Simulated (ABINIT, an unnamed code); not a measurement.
Records of electronic-structure calculations.

LuH2 (Fm-3m): zone-centre phonons. Symmetry: Fm-3m, No. 225, cubic system. The conventional cell has a = 4.955 Å, b = 4.955 Å, c = 4.955 Å, α = 90.00°, β = 90.00°, γ = 90.00°. Nearest to Lu lie 8 H at 2.15 Å. H has 4 Lu at 2.15 Å nearest. Farther neighbours are not listed. The calculation used DFT PBEsol, scalar-relativistic, plane waves, PseudoDojo norm-conserving pseudopotentials in ABINIT 10.8.3, with cutoff 46 Ha, 12×12×12 k-mesh, nonlocal form spherical harmonics, Gaussian occupations, smearing width 0.01 Ha, q point (0, 0, 0), tolvrs 1.00e-10 in one of its runs. The space group after relaxation is Fm-3m. The volume per atom is 10.1 Å³, the highest optical zone-centre mode (no LO-TO term) is 1207 cm⁻¹ and the lowest optical zone-centre mode is 995.5 cm⁻¹. The imaginary optical modes at the zone centre (no q mesh in this session) are none. At the PBEsol level the optical modes of LuH2 (Fm-3m) at the zone centre run from 995 to 1207 cm⁻¹. The base run prints -0.74 GPa, mostly the error of a finite basis; the relaxation, with a smoothed and higher cutoff, had brought the cell to rest. These are harmonic frequencies at zero temperature: anharmonic shifts and linewidths and thermal expansion are left out. Spin-orbit coupling is left out, which can matter for the heavy elements here. In a metal the frequencies hang on the k mesh and the smearing, most of all near Kohn anomalies. The runs are without spin polarisation, although the cell has an odd electron count or an open d or f shell, so a magnetic state was not tested.

Measured cost of this study's runs, whether or not they are used above (PBEsol, LuH2, 3 atoms), on shared hosts:

| program | run | k-mesh | cutoff | hardware | runs | wall time |
| --- | --- | --- | --- | --- | --- | --- |
| unnamed code | SCF | 6×6×6 | 1251.7 eV | 4 threads of Arm Neoverse V1 | 1 | 1.3 s |
| unnamed code | cell relaxation | 10×10×10 | 1251.7 eV | 4 threads of Arm Neoverse V1 | 1 | 15 s |

Each time is that of one step. Some steps read the files of earlier runs, which need not all be listed here.

[Hosts, paths, dates, database ids (printed as entryN), source tags and the programs' standing remarks are cut or masked in the printed files.]
